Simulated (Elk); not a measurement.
# Does MnGa4 carry moments in Elk?

Aim: find out whether MnGa4 carries moments when they start parallel, and what they gain.

Method: PBE; all-electron APW+lo, Dirac cores, scalar-relativistic bands, in Elk 11.2.3 (patched build).

Experimental background.

For MnGa4, cubic PtHg4 type (annealed stoichiometric polycrystalline sample, 1.5 K), “Antiferromagnetic ground state in the MnGa4 intermetallic compound” (2018, arxiv:1802.03256) gives, by neutron powder diffraction: moment (ordered moment per Mn) 0.8 ± 0.03 μB.

## Step 1: The structure

The structure is cubic, space group Im-3m (No. 229). The conventional cell has a = 5.544 Å, b = 5.544 Å, c = 5.544 Å, α = 90.00°, β = 90.00°, γ = 90.00°. Nearest to Mn lie 8 Ga at 2.40 Å. Nearest to Ga lie 2 Mn at 2.40 Å. Farther neighbours are not listed.

The cell comes from a database of computed structures and need not be the stable phase.

## Step 2: Start 1: ferro +

Parallel moments need no larger cell; this start tests for a ferromagnetic state only.

The last three numbers of an atom's line are a seed field in its sphere. It points against the wanted moment and shrinks by the factor reducebf each loop.

File elk.in:

```
tasks
  0

xctype
  20

rgkmax
  7.0

nempty
  12

swidth
  0.005

reducebf
  0.5

epsengy
  1e-05

maxscl
  100

lmaxi
  3

spinpol
  .true.

sppath
  './'

avec
  -5.23806455170 5.23806455170 5.23806455170
  5.23806455170 -5.23806455170 5.23806455170
  5.23806455170 5.23806455170 -5.23806455170

atoms
  2
  'Mn.in'
  1
  0.0000000000 0.0000000000 0.0000000000   0.000000 0.000000 -0.105000
  'Ga.in'
  4
  0.0000000000 0.0000000000 0.5000000000   0.000000 0.000000 0.000000
  0.0000000000 0.5000000000 0.0000000000   0.000000 0.000000 0.000000
  0.5000000000 0.0000000000 0.0000000000   0.000000 0.000000 0.000000
  0.5000000000 0.5000000000 0.5000000000   0.000000 0.000000 0.000000

ngridk
  6 6 6
```

Run with:

```sh
OMP_NUM_THREADS=2 elk
```

Numbers of over 12 decimals in the logs are rounded to 6 here.

The program printed:

```text
Warning(gndstate): core states of species 2 leak from the muffin-tin :   0.1707809587E-02

--- INFO.OUT ---
┌─────────────────────────┐
│ Elk code version 11.2.3 │
└─────────────────────────┘

All units are atomic (Hartree, Bohr, etc.)

┌─────────────────────────────────────────────────┐
│ Ground-state run starting from atomic densities │
└─────────────────────────────────────────────────┘

Lattice vectors :
  -5.238064552       5.238064552       5.238064552
   5.238064552      -5.238064552       5.238064552
   5.238064552       5.238064552      -5.238064552

Reciprocal lattice vectors :
  0.4885160594E-17  0.5997621111      0.5997621111
  0.5997621111      0.4885160594E-17  0.5997621111
  0.5997621111      0.5997621111      0.4885160594E-17

Unit cell volume      :    574.8738183
Brillouin zone volume :   0.4314863637

Muffin-tin inner radius fraction :   0.1000000000E-01

Nuclei treated as point charges

Species : 1 (Mn)
 parameters loaded from : Mn.in
 name : manganese
 nuclear charge    :   -25.00000000
 electronic charge :    25.00000000
 atomic mass :    100145.9370
 muffin-tin radius :    2.243148484
 number of radial points in muffin-tin :    993
 inner part over the whole radius :   0.9996597276E-02
 number on inner part of muffin-tin    :    699
 approximate nuclear radius :   0.7074591925E-04
 number of mesh points to nuclear radius :    331
 atomic positions (lattice), magnetic fields (Cartesian) :
  1 :   0.00000000  0.00000000  0.00000000    0.00000000  0.00000000 -0.10500000

Species : 2 (Ga)
 parameters loaded from : Ga.in
 name : gallium
 nuclear charge    :   -31.00000000
 electronic charge :    31.00000000
 atomic mass :    127097.2539
 muffin-tin radius :    2.243148484
 number of radial points in muffin-tin :    993
 inner part over the whole radius :   0.9993306840E-02
 number on inner part of muffin-tin    :    701
 approximate nuclear radius :   0.7562051033E-04
 number of mesh points to nuclear radius :    340
 atomic positions (lattice), magnetic fields (Cartesian) :
  1 :   0.00000000  0.00000000  0.50000000    0.00000000  0.00000000  0.00000000
  2 :   0.00000000  0.50000000  0.00000000    0.00000000  0.00000000  0.00000000
  3 :   0.50000000  0.00000000  0.00000000    0.00000000  0.00000000  0.00000000
  4 :   0.50000000  0.50000000  0.50000000    0.00000000  0.00000000  0.00000000

Total number of atoms per unit cell :    5
Total muffin-tin volume :    236.3919488
 ratio of muffin-tin to unit cell volume :   0.4112066706

Spin treatment :
 spin-polarised
 global magnetic field (Cartesian) :    0.000000000       0.000000000       0.000000000
 collinear magnetisation in z-direction

Number of Bravais lattice symmetries :   48
Number of crystal symmetries         :   48
Crystal has inversion symmetry
Real symmetric eigensolver will be used

k-point grid :      6     6     6
k-point offset :    0.000000000       0.000000000       0.000000000
k-point set is reduced with full crystal symmetry group
Total number of k-points :       16

Muffin-tin radius times maximum |G+k| :    7.000000000
 using average radius
Maximum |G+k| for APW functions       :    3.120613749
Maximum (1/2)|G+k|²                   :    4.869115084
Maximum |G| for potential and density :    12.00000000
Constant for pseudocharge density :    7
 order of it for each species :   14  14
 order of it for pair densities of each species (exact exchange by exxq0 0: 14) :   10  10
Radial integration step length :    1

G-vector grid sizes :     35    35    35
Number of G-vectors :    16757

Maximum angular momentum used for
 APW functions            :    8
 outer part of muffin-tin :    6
 inner part of muffin-tin :    3

Total nuclear charge    :   -149.0000000
Total core charge       :    82.00000000
Total valence charge    :    67.00000000
Total excess charge     :    0.000000000
Total electronic charge :    149.0000000

Effective Wigner radius, rₛ :   0.9729694796

Number of empty states         :     60
Total number of valence states :    188
Total number of core states    :     82

Third-order local-orbitals added for an l without core states : T
Total number of local-orbitals :     99

Exchange-correlation functional :     20     0     0
 Perdew-Burke-Ernzerhof, Phys. Rev. Lett. 77, 3865 (1996)
 gradient requirement :    1
 generalised gradient approximation (GGA)

Smearing type :    3
 Fermi-Dirac
Smearing width :   0.5000000000E-02
Effective electronic temperature (K) :    1578.875124

Mixing type :    3
 Broyden mixing, J. Phys. A: Math. Gen. 17, L317 (1984)

Kohn-Sham potential initialised from atomic data

┌──────────────────────────────┐
│ Self-consistent loop started │
└──────────────────────────────┘

┌─────────────────┐
│ Loop number : 1 │
└─────────────────┘

Energies :
 Fermi                       :     0.129782
 sum of occupied eigenvalues :     -5144.0932409567
 electron kinetic            :      9108.6682775758
 core electron kinetic       :      8447.3694881964
 Coulomb                     :     -17687.398693771
 Coulomb potential           :     -13761.942954566
 nuclear-nuclear             :     -1268.2960072395
 electron-nuclear            :     -19111.139171005
 Hartree                     :      2692.0364844738
 Madelung                    :     -10806.427216488
 xc potential                :     -490.76278314329
 xc effective B-field        :    -0.25021676532367E-01
 external B-field            :      0.000000
 exchange                    :     -348.94041277021
 correlation                 :     -7.207193
 electron entropic           :    -0.35608702259773E-02
 total energy                :     -8934.8815832241
 (external B-field energy excluded from total)

Density of states at Fermi energy :    42.57463081
 (states/Hartree/unit cell)

Estimated indirect band gap :   0.4534691494E-02
 from k-point 2 to k-point 12
Estimated direct band gap   :   0.1834689981E-01
 at k-point 5

Charges :
 core                        :    82.00000000
 valence                     :    67.00000000
 interstitial                :    6.679435798
 muffin-tins (core leakage)
  species : 1 (Mn)
   atom 1                    :    25.85498469     ( -0.2207844698E-06)
  species : 2 (Ga)
   atom 1                    :    29.11639488     (  0.1790612753E-02)
   atom 2                    :    29.11639488     (  0.1790612753E-02)
   atom 3                    :    29.11639488     (  0.1790612753E-02)
   atom 4                    :    29.11639488     (  0.1790612753E-02)
 total in muffin-tins        :    142.3205642
 total calculated charge     :    148.9924164
 total charge                :    149.0000000
 error                       :   0.7583596516E-02

Moments :
 interstitial                :  -0.4469248949E-01
 muffin-tins
  species : 1 (Mn)
   atom 1                    :    1.071273476
  species : 2 (Ga)
   atom 1                    :  -0.2448267908E-01
   atom 2                    :  -0.2448267908E-01
   atom 3                    :  -0.2448267908E-01
   atom 4                    :  -0.2448267908E-01
 total in muffin-tins        :   0.9733427600
 total moment                :   0.9286502706

┌─────────────────┐
│ Loop number : 2 │
└─────────────────┘

Energies :
 Fermi                       :     0.133501
 sum of occupied eigenvalues :     -5143.8401683472
 electron kinetic            :      9108.9018594059
 core electron kinetic       :      8447.8993655294
 Coulomb                     :     -17686.800623908
 Coulomb potential           :     -13763.504554248
 nuclear-nuclear             :     -1268.2960072395
 electron-nuclear            :     -19108.331622696
 Hartree                     :      2689.8270060269
 Madelung                    :     -10805.048346784
 xc potential                :     -489.17932244541
 xc effective B-field        :    -0.27228474756710E-01
 external B-field            :      0.000000
 exchange                    :     -348.81756224982
 correlation                 :     -7.206294
 electron entropic           :    -0.35502711107801E-02
 total energy                :     -8933.9261707454
 (external B-field energy excluded from total)

Density of states at Fermi energy :    42.39989089
 (states/Hartree/unit cell)

Estimated indirect band gap :   0.6461565897E-02
 from k-point 2 to k-point 12
Estimated direct band gap   :   0.1597449181E-01
 at k-point 5

Charges :
 core                        :    82.00000000
 valence                     :    67.00000000
 interstitial                :    6.767946229
 muffin-tins (core leakage)
  species : 1 (Mn)
   atom 1                    :    25.68393769     ( -0.2207842105E-06)
  species : 2 (Ga)
   atom 1                    :    29.13702902     (  0.1788086845E-02)
   atom 2                    :    29.13702902     (  0.1788086845E-02)
   atom 3                    :    29.13702902     (  0.1788086845E-02)
   atom 4                    :    29.13702902     (  0.1788086845E-02)
 total in muffin-tins        :    142.2320538
 total calculated charge     :    148.9924309
 total charge                :    149.0000000
 error                       :   0.7569112736E-02

Moments :
 interstitial                :  -0.6070383634E-01
 muffin-tins
  species : 1 (Mn)
   atom 1                    :    1.124818763
  species : 2 (Ga)
   atom 1                    :  -0.2920658532E-01
   atom 2                    :  -0.2920658532E-01
   atom 3                    :  -0.2920658532E-01
   atom 4                    :  -0.2920658532E-01
 total in muffin-tins        :    1.007992422
 total moment                :   0.9472885854

RMS change in Kohn-Sham potential (target) :    3.107784934     (  0.1000000000E-05)
Absolute change in total energy (target)   :   0.9554124787     (  0.1000000000E-04)

[... loops 3 to 21 left out ...]

┌──────────────────┐
│ Loop number : 22 │
└──────────────────┘

Energies :
 Fermi                       :     0.251286
 sum of occupied eigenvalues :     -5133.5051962433
 electron kinetic            :      9103.9182990162
 core electron kinetic       :      8447.0993601252
 Coulomb                     :     -17683.905847532
 Coulomb potential           :     -13775.717159570
 nuclear-nuclear             :     -1268.2960072395
 electron-nuclear            :     -19089.685733854
 Hartree                     :      2674.0758935614
 Madelung                    :     -10796.047267747
 xc potential                :     -461.70209757059
 xc effective B-field        :    -0.42329552726292E-02
 external B-field            :      0.000000
 exchange                    :     -347.95583055013
 correlation                 :     -7.201677
 electron entropic           :    -0.53027652063503E-02
 total energy                :     -8935.1503586347
 (external B-field energy excluded from total)

Density of states at Fermi energy :    62.71759553
 (states/Hartree/unit cell)

Estimated indirect band gap :   0.1412704443E-02
 from k-point 15 to k-point 10
Estimated direct band gap   :   0.1368309765E-01
 at k-point 5

Charges :
 core                        :    82.00000000
 valence                     :    67.00000000
 interstitial                :    7.623018574
 muffin-tins (core leakage)
  species : 1 (Mn)
   atom 1                    :    23.81541324     ( -0.2207851981E-06)
  species : 2 (Ga)
   atom 1                    :    29.39039205     (  0.1707809739E-02)
   atom 2                    :    29.39039205     (  0.1707809739E-02)
   atom 3                    :    29.39039205     (  0.1707809739E-02)
   atom 4                    :    29.39039205     (  0.1707809739E-02)
 total in muffin-tins        :    141.3769814
 total calculated charge     :    148.9928309
 total charge                :    149.0000000
 error                       :   0.7169060493E-02

Moments :
 interstitial                :  -0.5977907436E-02
 muffin-tins
  species : 1 (Mn)
   atom 1                    :   0.4076404316
  species : 2 (Ga)
   atom 1                    :  -0.9171437418E-02
   atom 2                    :  -0.9171437418E-02
   atom 3                    :  -0.9171437418E-02
   atom 4                    :  -0.9171437418E-02
 total in muffin-tins        :   0.3709546819
 total moment                :   0.3649767745

RMS change in Kohn-Sham potential (target) :   0.9966646719E-06 (  0.1000000000E-05)
Absolute change in total energy (target)   :   0.7749751603E-05 (  0.1000000000E-04)

Convergence targets achieved

┌──────────────────┐
│ Loop number : 23 │
└──────────────────┘

Energies :
 Fermi                       :     0.251283
 sum of occupied eigenvalues :     -5133.5051952106
 electron kinetic            :      9103.9182811539
 core electron kinetic       :      8447.0993494778
 Coulomb                     :     -17683.905840367
 Coulomb potential           :     -13775.717176049
 nuclear-nuclear             :     -1268.2960072395
 electron-nuclear            :     -19089.685701199
 Hartree                     :      2674.0758680708
 Madelung                    :     -10796.047252343
 xc potential                :     -461.70204897708
 xc effective B-field        :    -0.42456395709216E-02
 external B-field            :      0.000000
 exchange                    :     -347.95583685127
 correlation                 :     -7.201676
 electron entropic           :    -0.53012819265072E-02
 total energy                :     -8935.1503735283
 (external B-field energy excluded from total)

Density of states at Fermi energy :    62.69765191
 (states/Hartree/unit cell)

Estimated indirect band gap :   0.1439141959E-02
 from k-point 15 to k-point 10
Estimated direct band gap   :   0.1367285113E-01
 at k-point 5

Charges :
 core                        :    82.00000000
 valence                     :    67.00000000
 interstitial                :    7.623020437
 muffin-tins (core leakage)
  species : 1 (Mn)
   atom 1                    :    23.81540963     ( -0.2207854433E-06)
  species : 2 (Ga)
   atom 1                    :    29.39039248     (  0.1707809587E-02)
   atom 2                    :    29.39039248     (  0.1707809587E-02)
   atom 3                    :    29.39039248     (  0.1707809587E-02)
   atom 4                    :    29.39039248     (  0.1707809587E-02)
 total in muffin-tins        :    141.3769796
 total calculated charge     :    148.9928309
 total charge                :    149.0000000
 error                       :   0.7169066860E-02

Moments :
 interstitial                :  -0.6030689077E-02
 muffin-tins
  species : 1 (Mn)
   atom 1                    :   0.4082701188
  species : 2 (Ga)
   atom 1                    :  -0.9193595596E-02
   atom 2                    :  -0.9193595596E-02
   atom 3                    :  -0.9193595596E-02
   atom 4                    :  -0.9193595596E-02
 total in muffin-tins        :   0.3714957364
 total moment                :   0.3654650473

┌──────────────────────────────┐
│ Self-consistent loop stopped │
└──────────────────────────────┘

Warning : core states of species 2 leak from the muffin-tin :   0.1707809587E-02

Wrote STATE.OUT
```

Elapsed: 4.8 min, on 2 threads of Arm Neoverse V1, shared host; peak memory 0.28 GiB; 9.5 min of CPU time.

Spin moment in the muffin-tin sphere by atom:

| atom | spin moment in the muffin-tin sphere (μB) |
| --- | --- |
| Mn1 | 0.408 |
| Ga2 | -0.009 |
| Ga3 | -0.009 |
| Ga4 | -0.009 |
| Ga5 | -0.009 |

Read from the output:

```
density of states at the Fermi level : 2.304 states/eV/cell
moment between the spheres           : -0.006031 μB
magnetization                        : 0.3655 μB
final state                          : ferromagnetic
```

After 23 cycles the largest moment stands at 0.408 μB.

[end of part 1 of 2]

[Logs and program files are shortened in this print: banners, set-up blocks, solver, clock and traceback lines can be left out without a mark of their own.]

[Logs are printed without paths, hosts, clocks, repeated set-up lines and the standing remarks that a program may print on its own settings, such as how far it seeks lower states.]

[Hosts, paths, dates, database ids (printed as entryN), source tags and the programs' standing remarks are cut or masked in the printed files.]

[Where a cell is said to come from a database of computed structures, the database is the Materials Project.]
